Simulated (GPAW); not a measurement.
# Core-hole calculation of the O K edge in CrCuO2 (R-3m)

Aim: the dependence of the O K near-edge features of CrCuO2 (R-3m) on volume.

Method: X-ray absorption from dipole matrix elements to empty bands, plane-wave PAW LDA+U, in GPAW 26.7.0.

## Step 1: Set-up

It takes space group R-3m (No. 166, trigonal). Conventional cell: a = 2.973 Å, b = 2.973 Å, c = 17.100 Å, α = 90.00°, β = 90.00°, γ = 120.00°. Nearest to Cu lie 2 O at 1.85 Å. Nearest to Cr lie 6 O at 1.99 Å. Nearest to O lie 1 Cu at 1.85 Å and 3 Cr at 1.99 Å. Farther neighbours and most contacts between anions are not listed.

## Step 2: Ground state of the crystal

A plain self-consistent run shows whether there is a gap and which moments survive; both decide the set-up of the core-hole run.

Input file scf.py:

```python
import numpy as np
from ase import Atoms
from ase.parallel import parprint, paropen
from gpaw import GPAW, PW, FermiDirac, Mixer, MixerDif, setup_paths
from gpaw.test import gen
setup_paths.insert(0, '.')
gen('O', name='nch1s', xcname='LDA', corehole=(1, 0, 0), write_xml=True)
from gpaw.mpi import world
world.barrier()

atoms = Atoms('CuCrO2',
    cell=[[1.4867, 0.85834665, 5.7],
     [-1.4867, 0.85834665, 5.7],
     [0, -1.71669329, 5.7]],
    scaled_positions=[[0, 0, 0],
     [0.5, 0.5, 0.5],
     [0.89208, 0.89208, 0.89208],
     [0.10792, 0.10792, 0.10792]],
    magmoms=[1.0, -3.0, 0.0, 0.0],
    pbc=True)
atoms.calc = calc = GPAW(legacy_gpaw=True, mode=PW(500), xc='LDA', setups={'Cr': ':d,3.7', 'Cu': ':d,5', 2: 'nch1s'},
    kpts={'size': (10, 10, 10), 'gamma': True}, occupations=FermiDirac(0.05),
    charge=0, mixer=MixerDif(0.05, 8, 50), maxiter=150,
    convergence={'density': 0.0001}, txt='scf.txt')
energy = atoms.get_potential_energy() + calc.get_reference_energy()
ef = calc.get_fermi_level()
out = dict(energy=energy, fermi=ef, forces=atoms.get_forces().tolist(), magmoms=atoms.get_magnetic_moments().tolist())
parprint(f'all-electron energy {energy:.4f} eV, Fermi level {ef:.4f} eV')
ev = np.array([[calc.get_eigenvalues(k, s) for k in range(len(calc.get_ibz_k_points()))] for s in range(calc.get_number_of_spins())])
out['homo'], out['lumo'], out['counts'] = ev[ev < ef].max(), ev[ev > ef].min(), sorted(set((ev < ef).sum((0, 2)).tolist()))
out['filled'] = (ev[:, 0] < ef).sum(1).tolist()
import json
with paropen('out.json', 'w') as f:
    json.dump(out, f)
```

Run with:

```bash
$ OMP_NUM_THREADS=1 mpirun -n 2 gpaw python scf.py
```

Numbers of over 12 decimals in the logs are rounded to 6 here.

Output:

```text
Input parameters:
  convergence: {density: 0.0001}
  kpts: {gamma: True,
         size: (10, 10, 10)}
  maxiter: 150
  mixer: {backend: pulay,
          beta: 0.05,
          method: difference,
          nmaxold: 8,
          weight: 50}
  mode: {ecut: 500.0,
         name: pw}
  occupations: {fixmagmom: False,
                name: fermi-dirac,
                width: 0.05}
  setups: {2: nch1s,
           Cr: :d,3.7,
           Cu: :d,5}

Initialize ...

[... PAW data sets ...]

Reference energy: -77533.596546  # eV

Spin-polarized calculation.
Initial magnetic moment: -2.000000

[... convergence settings ...]
Symmetries present (total): 2
  [... symmetry matrices ...]

1000 k-points: 10 x 10 x 10 Monkhorst-Pack grid + [1/20,1/20,1/20]
282 k-points in the irreducible part of the Brillouin zone
       k-points in crystal coordinates                weights
   0:     0.00000000    0.00000000    0.00000000          1/1000
   1:     0.00000000    0.00000000    0.10000000          2/1000
   2:     0.00000000    0.00000000    0.20000000          2/1000
   3:     0.00000000    0.00000000    0.30000000          2/1000
   4:     0.00000000    0.00000000    0.40000000          2/1000
   5:     0.00000000    0.00000000    0.50000000          1/1000
   6:     0.10000000   -0.10000000    0.00000000          2/1000
   7:     0.10000000   -0.10000000    0.10000000          4/1000
   8:     0.10000000   -0.10000000    0.20000000          4/1000
   9:     0.10000000   -0.10000000    0.30000000          4/1000
          ...
 281:     0.50000000    0.50000000    0.50000000          1/1000

Wave functions: Plane wave expansion
  Cutoff energy: 500.000 eV
  Number of coefficients (min, max): 1094, 1140
  Pulay-stress correction: 0.000000 eV/Ang^3 (de/decut=0.000000)
  Using FFTW library
  Wavefunction extrapolation:
    Improved wavefunction reuse through dual PAW basis

Occupation numbers: Fermi-Dirac:
  width: 0.0500  # eV

Eigensolver
   Davidson(niter=2)

Densities:
  Coarse grid: 32*32*32 grid
  Fine grid: 64*64*64 grid
  Total Charge: 0.000000

Density mixing:
  Method: difference
  Backend: pulay
  Linear mixing parameter: 0.05
  old densities: 8
  Width of damping distribution: 1.1
  Damping of long wavelength oscillations: 50

[... Hamiltonian set-up ...]
Number of atoms: 4
Number of atomic orbitals: 26
Number of bands in calculation: 23
Number of valence electrons: 29
Bands to converge: occupied

... initialized

Initializing position-dependent things.

Density initialized from atomic densities
Creating initial wave functions:
  23 bands from LCAO basis set

       O

       Cr

       O

       Cu

Atomic positions and initial magnetic moments

Positions:
   0 Cu     0.000000    0.000000    0.000000    ( 0.0000,  0.0000,  1.0000)
   1 Cr     0.000000    0.000000    8.550000    ( 0.0000,  0.0000, -3.0000)
   2 O      0.000000    0.000000   15.254568    ( 0.0000,  0.0000,  0.0000)
   3 O     -0.000000    0.000000    1.845432    ( 0.0000,  0.0000,  0.0000)

Unit cell:
           periodic     x           y           z      points  spacing
  1. axis:    yes    1.486700    0.858347    5.700000    32     0.0796
  2. axis:    yes   -1.486700    0.858347    5.700000    32     0.0796
  3. axis:    yes    0.000000   -1.716693    5.700000    32     0.0796

  Lengths:   5.952901   5.952901   5.952901
  Angles:   28.924700  28.924700  28.924700

Effective grid spacing dv^(1/3) = 0.1100

iter:   1   -30.967314                   -1.9946
iter:   2   -30.830152   -0.90  -1.10    -2.9483
iter:   3   -30.758342   -1.42  -1.14    -2.9859
iter:   4   -30.254492   -0.71  -1.19    -3.0012
iter:   5   -30.425777   -1.73  -1.57    -3.0004
iter:   6   -30.515659   -2.38  -1.40    -3.0002
iter:   7   -30.326794   -1.28  -1.52    -3.0000
iter:   8   -30.328945   -2.76  -1.96    -3.0000
iter:   9   -30.318268c  -3.08  -2.23    -3.0000
iter:  10   -30.315938c  -3.26  -2.63    -3.0000
iter:  11   -30.317999c  -3.74  -2.77    -3.0000
iter:  12   -30.317264c  -3.69  -2.92    -3.0000
iter:  13   -30.317607c  -4.30  -3.27    -3.0000
iter:  14   -30.317345c  -4.43  -3.32    -3.0000
iter:  15   -30.317337c  -5.11  -4.09c   -3.0000
iter:  16   -30.317342c  -5.41  -4.15c   -3.0000
iter:  17   -30.317339c  -5.75  -4.00    -3.0000
iter:  18   -30.317340c  -6.03  -4.29c   -3.0000
iter:  19   -30.317340c  -6.25  -4.88c   -3.0000
iter:  20   -30.317341c  -6.49  -4.80c   -3.0000
iter:  21   -30.317341c  -6.83  -4.83c   -3.0000
iter:  22   -30.317341c  -7.09  -4.82c   -3.0000
iter:  23   -30.317341c  -7.36  -4.79c   -3.0000
iter:  24   -30.317341c  -7.50c -4.78c   -3.0000

Converged after 24 iterations.

Dipole moment: (-0.000000, 0.000000, -0.000000) |e|*Ang

Total magnetic moment: (0.000000, 0.000000, -3.000000)
Local magnetic moments:
   0 Cu ( 0.000000,  0.000000, -0.009194)
   1 Cr ( 0.000000,  0.000000, -2.868628)
   2 O  ( 0.000000,  0.000000,  0.025348)
   3 O  ( 0.000000,  0.000000,  0.025348)

Energy contributions relative to reference atoms: (reference = -77533.596546)

Kinetic:        +19.802318
Potential:      -23.839955
External:        +0.000000
XC:             -26.427185
Entropy (-ST):   -0.000000
Local:           +0.147481
SIC:             +0.000000
--------------------------
Free energy:    -30.317341
Extrapolated:   -30.317341

Spin contamination: 0.090091 electrons
Showing only first 2 kpts
                      Up                     Down
 Kpt  Band  Eigenvalues  Occupancy  Eigenvalues  Occupancy
  0    12      3.66068    1.00000      3.57438    1.00000
  0    13      7.98690    0.00000      3.58101    1.00000
  0    14      9.43383    0.00000      3.66831    1.00000
  0    15      9.43430    0.00000      3.66837    1.00000

  1    12      3.72499    1.00000      3.39155    1.00000
  1    13      8.13542    0.00000      3.41036    1.00000
  1    14      9.40109    0.00000      3.82670    1.00000
  1    15      9.59957    0.00000      4.04966    1.00000

Fermi level: 6.52657

Gap: 2.078 eV
Transition (v -> c):
  (s=1, k=248, n=15, [0.50, 0.20, -0.20]) -> (s=1, k=198, n=16, [0.40, 0.10, 0.40])
Direct/indirect transitions are different
Direct gap: 2.756 eV
Transition at: (s=1, k=245, n=15, [0.50, 0.10, 0.50])

Forces in eV/Ang:
  0 Cu    0.00000   -0.00000    0.00000
  1 Cr    0.00000    0.00000   -0.00000
  2 O     0.00000   -0.00443    0.19244
  3 O     0.00000    0.00443   -0.19244
Scalar-relativistic atomic LDA calculation for O (Oxygen, Z=8)
Core hole in 1s state (1s occupation: 2.0)
300 radial gridpoints.
|------------------------------------------------|
|------------------------------------------------|
[... the atom generator's iteration count ...]

Energy contributions:
-------------------------
Kinetic:      +74.266897
XC:            -7.772280
Potential:   -141.018865
-------------------------
Total:        -74.524248

state      eigenvalue         ekin         rmax
-----------------------------------------------
1s^2.0 :   -18.772897    28.821965        0.130
2s^2.0 :    -0.872866     3.204810        0.874
2p^4.0 :    -0.337925     2.553337        0.813
-----------------------------------------------
(units: Bohr and Hartree)

Generating PAW setup
Kinetic energy of the core from tauc = 57.689706
Cutoffs:
rc(s)=1.300
rc(p)=1.130
rc(d)=1.170
rc(vbar)=1.300
rc(comp)=1.260
rc(nct)=1.300

Kinetic energy of the core states: 57.643930
Charge: 0.0
Core electrons: 2.0
Valence electrons: 6.0
Pseudo-core charge: 0.000776
Shape function alpha=6.299
Pseudo-electron charge 5.666261
state    eigenvalue         norm
--------------------------------
2s(2) :    -0.872866     1.079797
*s    :     0.127134
2p(4) :    -0.337925     0.876472
*p    :     0.662075
*d    :     0.000000
--------------------------------

Diagonalizing with gridspacing h=0.050

state   all-electron     PAW
-------------------------------
2s:      -0.872866    -0.873954
2p:      -0.337925    -0.341740
*d:                    0.050276
*f:                    0.077289
-------------------------------
all-electron energy -77563.9139 eV, Fermi level 6.5266 eV
```

Elapsed: 7.8 min, on 2 MPI ranks of Arm Neoverse V1, shared host; peak memory 0.63 GiB; 16 min of CPU time.

The mesh shows a gap of 2.08 eV, so the hole is first treated in a charged cell, without the excited electron.

Site moments (μB): -0.01, -2.87, 0.03, 0.03.

## Step 3: Reference energy of the supercell

The photon energy needs a difference of total energies, so the cell and mesh of the coming hole run are first run without a hole.

Changes to scf.py since step 2:

```diff
@@ -10,14 +10,26 @@
 
-atoms = Atoms('CuCrO2',
-    cell=[[1.4867, 0.85834665, 5.7],
-     [-1.4867, 0.85834665, 5.7],
-     [0, -1.71669329, 5.7]],
+atoms = Atoms('Cu4Cr4O8',
+    cell=[[-2.9734, 5.15007987, 0],
+     [-2.9734, -5.15007987, 0],
+     [0, 3.43338658, 5.7]],
     scaled_positions=[[0, 0, 0],
+     [0, 0.5, 0],
+     [0.5, 0.5, 0],
+     [0.5, 0, 0],
      [0.5, 0.5, 0.5],
-     [0.89208, 0.89208, 0.89208],
-     [0.10792, 0.10792, 0.10792]],
-    magmoms=[1.0, -3.0, 0.0, 0.0],
+     [0.5, 0, 0.5],
+     [0, 0, 0.5],
+     [0, 0.5, 0.5],
+     [0.10792, 0.89208, 0.67624],
+     [0.10792, 0.39208, 0.67624],
+     [0.60792, 0.39208, 0.67624],
+     [0.60792, 0.89208, 0.67624],
+     [0.89208, 0.10792, 0.32376],
+     [0.89208, 0.60792, 0.32376],
+     [0.39208, 0.60792, 0.32376],
+     [0.39208, 0.10792, 0.32376]],
+    magmoms=[1.0, 1.0, 1.0, 1.0, -3.0, -3.0, -3.0, -3.0, 0.0, 0.0, 0.0, 0.0, 0.0, 0.0, 0.0, 0.0],
     pbc=True)
-atoms.calc = calc = GPAW(legacy_gpaw=True, mode=PW(500), xc='LDA', setups={'Cr': ':d,3.7', 'Cu': ':d,5', 2: 'nch1s'},
-    kpts={'size': (10, 10, 10), 'gamma': True}, occupations=FermiDirac(0.05),
+atoms.calc = calc = GPAW(legacy_gpaw=True, mode=PW(500), xc='LDA', setups={'Cr': ':d,3.7', 'Cu': ':d,5', 8: 'nch1s'},
+    kpts={'size': (3, 3, 3), 'gamma': True}, occupations=FermiDirac(0.02),
     charge=0, mixer=MixerDif(0.05, 8, 50), maxiter=150,
```

Output:

```text
Input parameters:
  convergence: {density: 0.0001}
  kpts: {gamma: True,
         size: (3, 3, 3)}
  maxiter: 150
  mixer: {backend: pulay,
          beta: 0.05,
          method: difference,
          nmaxold: 8,
          weight: 50}
  mode: {ecut: 500.0,
         name: pw}
  occupations: {fixmagmom: False,
                name: fermi-dirac,
                width: 0.02}
  setups: {8: nch1s,
           Cr: :d,3.7,
[...]
2s(2) :    -0.872866     1.079797
*s    :     0.127134
2p(4) :    -0.337925     0.876472
*p    :     0.662075
*d    :     0.000000
--------------------------------

Diagonalizing with gridspacing h=0.050

state   all-electron     PAW
-------------------------------
2s:      -0.872866    -0.873954
2p:      -0.337925    -0.341740
*d:                    0.050276
*f:                    0.077289
-------------------------------
all-electron energy -310255.6577 eV, Fermi level 6.0937 eV
[key lines of the parts left out:]
Converged after 35 iterations.
Dipole moment: (0.000000, -0.000000, 0.000000) |e|*Ang
Free energy:   -121.271479
Fermi level: 6.09373
```

The job ended after 3.8 min (2 MPI ranks; peak memory 0.54 GiB; 7.6 min of CPU time).

Reference energy: -310255.658 eV with the cores included.

(Continued in part 2 of 3.)

[Banner, clock and machine lines of the logs are left out without a mark of their own.]

[Logs are printed without paths, hosts, clocks, repeated set-up lines and the standing remarks that a program may print on its own settings, such as how far it seeks lower states.]

[Hosts, paths, dates, database ids (printed as entryN), source tags and the programs' standing remarks are cut or masked in the printed files.]

[Lists of maxima count a maximum above −3 eV only where it reaches 4 % of the highest in the window and stands out from its surroundings by 2 % of it (1.5 % where it reaches 55 %); shoulders and weaker maxima are passed over, and of the rest the first, up to two pre-edge ones and the few strongest are named.]
